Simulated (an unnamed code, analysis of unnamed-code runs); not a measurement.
# Li6MgBr8 (Fm-3m): V_Br (site 2), q = 0, part 2 of 2

Wanted: the geometry of V_Br (site 2) at charge 0 in Li6MgBr8 (Fm-3m), and the states that it brings. We take a cell of 120 host atoms with 1 Br taken out.

unnamed code; plane-wave PAW DFT, PBEsol; relaxation and single points of a defect supercell.

So far: Starting point; Relaxation, PBEsol.

## Step 3: Single point on the relaxed structure

Level of this step: plane-wave PAW DFT, PBEsol; single point of a neutral defect supercell on the structure relaxed with PBEsol (unnamed code).

This run also reports how far each state near the gap is spread, and the spin density at the nuclei.

Input file q0_M1.point/input.yaml:

```yaml
crystal:
  checkpoint: "../q0_M1.relax_smeared.run"
  host: checkpoint
basis:
  ecutwfc: 420
  xc_grid: 2
hamiltonian:
  xc: pbesol
kpoints:
  mp_grid: { grid: [1, 1, 1] }
magnetization:
  spin_polarized: true
  initial_magnetization: 1
  spin_locking: { lock_magnetization: hard }
scf:
  occupations: { method: fermi_dirac, width: 0.01 }
  max_iter: 80
output:
  forces: true
  eigenvalues: true
  charged_corrections:
    epsilon: 3.52
    static_epsilon: 11.03
    defect_position: [0.375, 0.375, 0.375]
  eigenstates: { localisation: true }
  populations: true
  efg: {}
  band_densities: [{ bands: [v1, v1] }, { bands: [c1, c1] }]
  write_density: true
  write_potential: true
  volumetric_format: npy
  elf: true
checkpoint:
  read: "../q0_M1.relax_smeared.run"
  write: "../q0_M1.point.run"
  compress: false
  write_wavefunctions: false
  write_every: 100000
```

Run with:

```console
dft run input.yaml --threads 4 --pin off --max-ram 7536MiB --backend cpu --events-out ev --progress --plain --runs-dir out
```

Numbers of over 12 decimals in the logs are rounded to 6 here.

What it wrote:

```text
[...]
crystal.checkpoint: the structure is that of <dir>, a `relax` run, at its step 4: its result, under pbesol at a charge of 0 e; 119 atoms read, 0 with a starting moment; crystal.structure_sha256 for this input is
[...]
Crystal: 119 atoms, lattice volume = 2552.563 Å³
Basis set: ecut = 420 eV, 49805 PW (Γ), exchange–correlation on 216×216×216 points (8 copies of the dense FFT grid, shifted against one another)
Bands: 452, of which v1, the nominal top of the filled ones, is band 333 counted from 1 (332 counted from 0)
Symmetry: 1 space group operations
[...]
k-points: 1
[...]
Stability of the state it starts from, as read at its close in the collinear treatment: not read negative (Ritz values of 1 − χ₀K, real part plus size of imaginary part, from 1.0 to 1.4, by its mixing steps under no symmetry); [...]
Starting moments: Σ|m| = 1 μB on 119 of 119 sites; this step starts from the density that it was given
[...]
SCF iter   1: F=—  HF=-197619.257002 eV  |F-HF|=—  |Δ(HF+E_count)|=         —  Δρ=1.40e-7 (↑1.40e-7 ↓1.39e-7)  dr2=2.85e-9  dr2_m=3.81e-12  M=1.000 μB ∫|m|=1.035 μB  β_m=0.30  ethr=1.36e-12  ⟨swp⟩=6.0  Hψ=2154  notcnv=0
[...]
SCF iter   2: F=-197619.257002 eV  HF=-197619.257002 eV  |F-HF|=8.73e-10  |Δ(HF+E_count)|=  5.82e-10  Δρ=1.04e-7 (↑1.04e-7 ↓1.03e-7)  dr2=1.68e-9  dr2_m=2.19e-12  M=1.000 μB ∫|m|=1.035 μB  ethr=1.00e-12  ⟨swp⟩=6.0  Hψ=3702  notcnv=0
SCF 1 converged in 2 iterations: F = -197619.257002 eV  dr2 = 1.68e-9
[...]
SCF converged after 2 iterations
[...]
Magnetization: 1.0000 μB (333.0000 up, 332.0000 down)
Absolute magnetization: 1.0358 μB (∫|ρ↑−ρ↓|, with the PAW one-centre terms)
[...]
Per-site moments (μB) at R_I (Å): [(9.204427038073483e-5, 1.118637), (9.182447367370603e-5, 1.118247), (9.199113735647466e-5, 1.118551), [... 116 left out ...]
Free energy (F): -197619.257002 eV
[...]
Internal energy: -197619.257002 eV  (E = F + TS)
E sigma→0 (E₀):  -197619.257002 eV
Fermi energy:    6.239417 (↑ 6.399822, ↓ 4.499356) eV
[...]
--- Forces (eV/Å), atoms counted from 1 ---
  atom   1  Li    -0.00034662    -0.00049871    -0.00008455
  atom   2  Li    -0.00146345     0.00021421    -0.00007459
  [... 9 atoms left out ...]
  atom  12  Br    -0.00092280    -0.00078056    -0.00021773
  [... 1 atom left out ...]
  atom  14  Br    -0.00046455     0.00000560    -0.00029521
  [... 5 atoms left out ...]
  atom  20  Li     0.00058642     0.00050046     0.00052427
  [... 12 atoms left out ...]
  atom  33  Li    -0.00006277     0.00100504    -0.00064463
  [... 12 atoms left out ...]
  atom  46  Li     0.00191995    -0.00059350    -0.00023095
  [... 15 atoms left out ...]
  atom  62  Li    -0.00059151    -0.00000217     0.00065584
  [... 6 atoms left out ...]
  atom  69  Br    -0.00027585    -0.00130421     0.00035508
  [... 3 atoms left out ...]
  atom  73  Br    -0.00033074     0.00049267     0.00047080
  [... 1 atom left out ...]
  atom  75  Li    -0.00051653    -0.00153218     0.00035312
  [... 18 atoms left out ...]
  atom  94  Li     0.00043674    -0.00001144    -0.00149267
  [... 25 atoms left out ...]
  max |Σ_I F_I| component: 4.90e-6 eV/Å
--- PAW observables at the nuclei: V_zz in 10²¹ V/m², potentials from the cell's mean, atoms counted from 1 ---
  [... 22 lines on atoms farther from the defect left out ...]
  atom  12  Br V_zz =    -1.484091   η = 0.7506   by run symmetry: allowed
            electrostatic potential = -4905.627237 V   contact ρ = 292709.481720 e/Å³   contact ρ_s (e/Å³): all electrons +0.501383, valence +0.492447
  [... 2 lines on atoms farther from the defect left out ...]
  atom  14  Br V_zz =    -1.491463   η = 0.7502   by run symmetry: allowed
[...]
atom  20  Li V_zz =    +0.018993   η = 0.0910   by run symmetry: allowed
[...]
atom  33  Li V_zz =    +0.018970   η = 0.0908   by run symmetry: allowed
[...]
atom  46  Li V_zz =    +0.019306   η = 0.0912   by run symmetry: allowed
[...]
atom  62  Li V_zz =    +0.019312   η = 0.0881   by run symmetry: allowed
[...]
atom  69  Br V_zz =    -1.491255   η = 0.7457   by run symmetry: allowed
[...]
atom  73  Br V_zz =    -1.484754   η = 0.7497   by run symmetry: allowed
[...]
atom  75  Li V_zz =    +0.018876   η = 0.0904   by run symmetry: allowed
[...]
atom  94  Li V_zz =    +0.019049   η = 0.0926   by run symmetry: allowed
[...]
--- Band table (eV) ---
[...]
--- Löwdin populations: 119 sites ---
  site symbol       q [e]    m [muB]
     0     Li      2.3940     0.0006
     1     Li      2.3940     0.0006
  [... 9 atoms left out ...]
    11     Br      7.5619     0.0103
  [... 1 atom left out ...]
    13     Br      7.5619     0.0104
  [... 5 atoms left out ...]
    19     Li      2.4344     0.0840
  [... 12 atoms left out ...]
    32     Li      2.4342     0.0838
  [... 12 atoms left out ...]
    45     Li      2.4348     0.0847
  [... 15 atoms left out ...]
    61     Li      2.4345     0.0842
  [... 6 atoms left out ...]
    68     Br      7.5619     0.0103
  [... 3 atoms left out ...]
    72     Br      7.5619     0.0103
  [... 1 atom left out ...]
    74     Li      2.4342     0.0837
  [... 18 atoms left out ...]
    93     Li      2.4342     0.0836
  [... 25 atoms left out ...]
  spilling = 0.007611 (of n_electrons = 665.000000)
--- Band densities, each state counted as filled ---
  window                                       electrons  max residual (eV)  cut levels
  bands: [v1, v1]                    1.000000 + 1.000000             2.5e-5           0
  bands: [c1, c1]                    1.000000 + 1.000000             1.6e-5           0
```

Run time: 92 s. Hardware: 4 threads of Arm Neoverse V1, shared host; peak memory 5.5 GiB.

From eigenstates.tsv, first k-point; energies on the run's zero. The participation number counts the atoms that a state is spread over, of 119; bands count from 0.

| spin | band | energy (eV) | occupation | participation | largest share on | share |
| --- | --- | --- | --- | --- | --- | --- |
| down | 326 | 2.164 | 1.00 | 57.4 | Br22 | 0.03 |
| down | 327 | 2.166 | 1.00 | 57.3 | Br22 | 0.04 |
| down | 328 | 2.166 | 1.00 | 57.2 | Br52 | 0.05 |
| down | 329 | 2.284 | 1.00 | 69.6 | Br58 | 0.02 |
| down | 330 | 2.284 | 1.00 | 69.4 | Br99 | 0.02 |
| down | 331 | 2.284 | 1.00 | 69.9 | Br86 | 0.02 |
| down | 332 | 6.704 | 0.00 | 23.6 | Li46 | 0.08 |
| down | 333 | 7.110 | 0.00 | 62.1 | Li46 | 0.03 |
| down | 334 | 7.804 | 0.00 | 102.3 | Br112 | 0.02 |
| down | 335 | 7.954 | 0.00 | 81.0 | Br113 | 0.04 |
| down | 336 | 7.984 | 0.00 | 98.8 | Li95 | 0.01 |
| up | 327 | 2.165 | 1.00 | 57.4 | Br22 | 0.04 |
| up | 328 | 2.165 | 1.00 | 57.4 | Br52 | 0.05 |
| up | 329 | 2.283 | 1.00 | 69.2 | Br58 | 0.02 |
| up | 330 | 2.283 | 1.00 | 69.0 | Br99 | 0.02 |
| up | 331 | 2.283 | 1.00 | 69.6 | Br86 | 0.02 |
| up | 332 | 5.775 | 1.00 | 11.2 | Li46 | 0.12 |
| up | 333 | 7.025 | 0.00 | 68.2 | Mg51 | 0.03 |
| up | 334 | 7.802 | 0.00 | 102.6 | Br112 | 0.02 |
| up | 335 | 7.922 | 0.00 | 83.8 | Br113 | 0.04 |
| up | 336 | 7.975 | 0.00 | 105.4 | Li110 | 0.01 |
| up | 337 | 7.975 | 0.00 | 99.1 | Li107 | 0.01 |

Under PBEsol at the zone centre alone, the highest filled state is spin up, spread over 11 of 119 atoms, and the lowest empty one, 0.93 eV above it, is spin down, spread over 24 of 119 atoms.

Valence electrons by atom (Löwdin), nearest atoms first, with the excess over far atoms of the same element, which can also hold differences between inequivalent host sites (the log counts sites from 0):

| atom | distance from the centre (Å) | electrons | excess |
| --- | --- | --- | --- |
| Li62 | 2.68 | 2.435 | 0.041 |
| Li46 | 2.69 | 2.435 | 0.041 |
| Li20 | 2.69 | 2.434 | 0.040 |
| Li75 | 2.69 | 2.434 | 0.040 |
| Li94 | 2.69 | 2.434 | 0.040 |
| Li33 | 2.69 | 2.434 | 0.040 |
| Br73 | 3.81 | 7.562 | 0.004 |
| Br12 | 3.81 | 7.562 | 0.004 |

The atoms' spheres hold 0.22 of the 1 μB, none over 0.03 μB.

Isotropic hyperfine couplings from the contact spin densities (Fermi contact term with core polarisation, no dipolar part), the largest:

| atom | isotope | distance from the centre (Å) | contact spin density (e/Å³) | A (MHz) |
| --- | --- | --- | --- | --- |
| Br24 | 79Br | 3.81 | 0.502 | 83.5 |
| Br12 | 79Br | 3.81 | 0.501 | 83.5 |
| Br10 | 79Br | 3.81 | 0.501 | 83.5 |
| Br26 | 79Br | 3.81 | 0.501 | 83.4 |
| Br73 | 79Br | 3.81 | 0.501 | 83.4 |
| Br44 | 79Br | 3.81 | 0.501 | 83.4 |
| Br27 | 79Br | 3.81 | 0.501 | 83.4 |
| Br43 | 79Br | 3.82 | 0.501 | 83.4 |
| Br70 | 79Br | 3.81 | 0.501 | 83.4 |
| Br41 | 79Br | 3.81 | 0.501 | 83.3 |

Spin density in the ac plane at fractional y = 0.375, through the centre, with atoms of Br within 0.45 Å of it.

Ten even steps from '0' (-0.03 × 1e-2 e/Å³) to '9' (3.14 × 1e-2 e/Å³), each cell a mean:
```
0000000000000000000000000000000000000000000
0000000000000000000000000000000000000000000
0000000000000000000000000000000000000000000
0000000000000000000000000000000000000000000
0000000000000000000000000000000000000000000
0000000000000000000000000000000000000000000
0000000000000000000000000000000000000000000
0000000000000000000000000000000000000000000
0000000000000000000000000000000000000000000
0000000000000000000000000000000000000000000
0000000000011100000000000000000000000000000
0000000001223332210000000000000000000000000
0000000012345666543100000000000000000000000
0000000002357888876421000000000000000000000
0000000001246899998753100000000000000000000
0000000000124689999864210000000000000000000
0000000000012356788765310000000000000000000
0000000000000123455554210000000000000000000
0000000000000000122222100000000000000000000
0000000000000000000000000000000000000000000
0000000000000000000000000000000000000000000
0000000000000000000000000000000000000000000
0000000000000000000000000000000000000000000
0000000000000000000000000000000000000000000
```
Columns run along a (15.3 Å), rows up along c (15.3 Å). Atoms in or near the plane, at fractional coordinates: Br at (0.12, 0.12), Br at (0.12, 0.38), Br at (0.38, 0.12), Br at (0.37, 0.88), Br at (0.12, 0.62), Br at (0.12, 0.88), Br at (0.38, 0.62), Br at (0.87, 0.38), Br at (0.62, 0.12), Br at (0.62, 0.38), Br at (0.88, 0.12), Br at (0.87, 0.88), Br at (0.62, 0.62), Br at (0.62, 0.88) and more.

ELF in the ac plane at fractional y = 0.375, through the centre, with atoms of Br within 0.45 Å of it. It is the smooth field of the valence electrons, not physical close to the nuclei.

Ten even steps from '0' (0.02) to '9' (0.98), each cell a mean:
```
1467642100024665420000357753100013666521000
3788778630047887875201588777751026887787410
1587103774026861148730378401686204883027851
0158743787302686237862037853488511477425884
1003688887400147888863002578888620025788875
0000013442000001234420000002343100000134431
1466642000014665310000256653100003566531000
3688888620037888875201588888741015888787410
1587214873016871148730378402786104784026851
1258621687302686226862147741488510478414885
2013678887510157888863002578888620025788875
0011123454311112455431011112454200010134542
1467642100124555321001356653100013666521000
3688778631136899974102588778741026887787410
1587103785225899999622478401686204883027851
0158743687412589999852247853588511477425884
1003678887410136888752002578887520025788875
0000013442000122233321111012343100010134431
1466642000014676531002467653100003566521000
3788888620037887886201588878741016888887410
1587114873016871048731378402686104884026851
1268622687302686326862137742488510478424885
1013678887400146888863002578887520025788875
0011123443100101234421011112444200010134432
```
Columns run along a (15.3 Å), rows up along c (15.3 Å). Atoms in or near the plane, at fractional coordinates: Br at (0.12, 0.12), Br at (0.12, 0.38), Br at (0.38, 0.12), Br at (0.37, 0.88), Br at (0.12, 0.62), Br at (0.12, 0.88), Br at (0.38, 0.62), Br at (0.87, 0.38), Br at (0.62, 0.12), Br at (0.62, 0.38), Br at (0.88, 0.12), Br at (0.87, 0.88), Br at (0.62, 0.62), Br at (0.62, 0.88) and more.

Valence density in the ac plane at fractional y = 0.375, through the centre, with atoms of Br within 0.45 Å of it. It is the smooth field of the valence electrons, not physical close to the nuclei.

Values in units of 1e-1 e/Å³, 13 rows by 16 columns, each cell a mean:
```
2.1 5.9 2.8 0.5 1.8 5.3 2.5 0.5 2.1 6.0 2.9 0.5 1.8 5.3 2.5 0.5
1.8 8.3 8.3 2.7 1.7 8.5 8.1 2.8 1.8 8.2 8.4 2.7 1.8 8.4 8.1 2.7
0.5 2.0 5.4 2.5 0.5 2.2 6.0 2.9 0.5 2.0 5.4 2.4 0.5 2.2 6.0 2.9
1.2 2.5 1.0 0.3 1.0 2.6 1.2 0.5 1.3 2.6 0.9 0.3 1.0 2.6 1.3 0.5
2.3 9.0 7.1 1.6 1.8 9.0 7.2 2.0 2.5 9.0 7.1 1.4 1.7 9.0 7.2 2.2
0.9 4.5 8.1 3.6 0.6 4.0 8.0 4.2 0.9 4.5 8.1 3.3 0.5 3.8 7.9 4.3
1.1 1.8 1.2 0.8 0.3 0.3 0.8 0.9 1.1 1.8 1.2 0.8 0.9 1.4 1.0 0.9
2.4 8.8 6.4 1.2 0.3 0.3 0.3 0.3 2.7 8.8 6.2 1.1 2.4 8.7 6.2 1.1
0.8 5.5 8.6 3.8 0.4 0.3 0.3 0.3 0.8 5.8 8.7 3.4 0.9 5.8 8.7 3.8
0.6 0.7 1.3 1.0 0.5 0.6 0.4 0.3 0.5 0.8 1.3 0.9 0.5 0.8 1.7 1.2
2.3 7.3 4.1 0.5 1.8 7.4 4.8 0.8 2.5 7.5 4.1 0.5 1.8 7.1 4.7 0.8
1.6 7.4 8.7 3.2 1.0 7.1 8.5 4.1 1.6 7.4 8.9 3.0 1.1 7.2 8.5 4.1
0.7 1.4 3.7 2.0 0.5 1.0 3.3 2.2 0.7 1.4 3.5 1.8 0.5 1.1 3.6 2.3
```
Columns run along a (15.3 Å), rows up along c (15.3 Å). Atoms in or near the plane, at fractional coordinates: Br at (0.12, 0.12), Br at (0.12, 0.38), Br at (0.38, 0.12), Br at (0.37, 0.88), Br at (0.12, 0.62), Br at (0.12, 0.88), Br at (0.38, 0.62), Br at (0.87, 0.38), Br at (0.62, 0.12), Br at (0.62, 0.38), Br at (0.88, 0.12), Br at (0.87, 0.88), Br at (0.62, 0.62), Br at (0.62, 0.88) and more.

From the caveats of place-levels on the PBEsol run of this state at the zone centre alone, each cut to its opening words:

- charge 0 (1 μB): its only k-point is the zone centre, where a defect's energies can be off by tenths of an eV or more

## Step 4: What came out

| Item | Value |
| --- | --- |
| charge | 0 |
| total moment | 1.00 μB, locked in the input |
| energy gained in the first finished relaxation of this state as set up | 0.91 eV, from the randomly displaced start |
| largest displacement from the ideal sites | 0.03 Å |
| atoms nearest to the centre | Li 2.68, Li 2.69, Li 2.69, Li 2.69, Li 2.69, Li 2.69 Å |
| highest filled state at the first k-point | spin up, spread over 11 of 119 atoms |
| lowest empty state at the first k-point | 0.93 eV above it, spin down, spread over 24 of 119 atoms |
| largest contact hyperfine coupling | 84 MHz (79Br, Br24) |

What this shows: At charge 0 the cell relaxes by 0.91 eV from its start (a figure that depends in part on that start) in its first finished relaxation; after the last one (PBEsol) atoms stand up to 0.03 Å from the ideal sites; at the first k-point the highest filled state is spread over 11 of 119 atoms and the lowest empty one lies 0.93 eV above it. place-levels (PBEsol) holds charge 0 at 1 μB. The energy fell by 0.906 eV from the randomly displaced start; against the sites as typed, Li46 ends farthest off, by 0.03 Å, once the mean shift is taken out. What this leaves open: PBEsol makes the gap too small and tends to spread out bound carriers.

[Logs are printed without paths, hosts, clocks, repeated set-up lines and the standing remarks that a program may print on its own settings, such as how far it seeks lower states.]

[Hosts, paths, dates, database ids (printed as entryN), source tags and the programs' standing remarks are cut or masked in the printed files.]

[A defect's name tells the site on which it was built; relaxed atoms can leave that site.]

[For some hosts the program warned that the k-mesh of the response run may be too coarse for force constants and the static dielectric constant; such warnings are not shown here.]
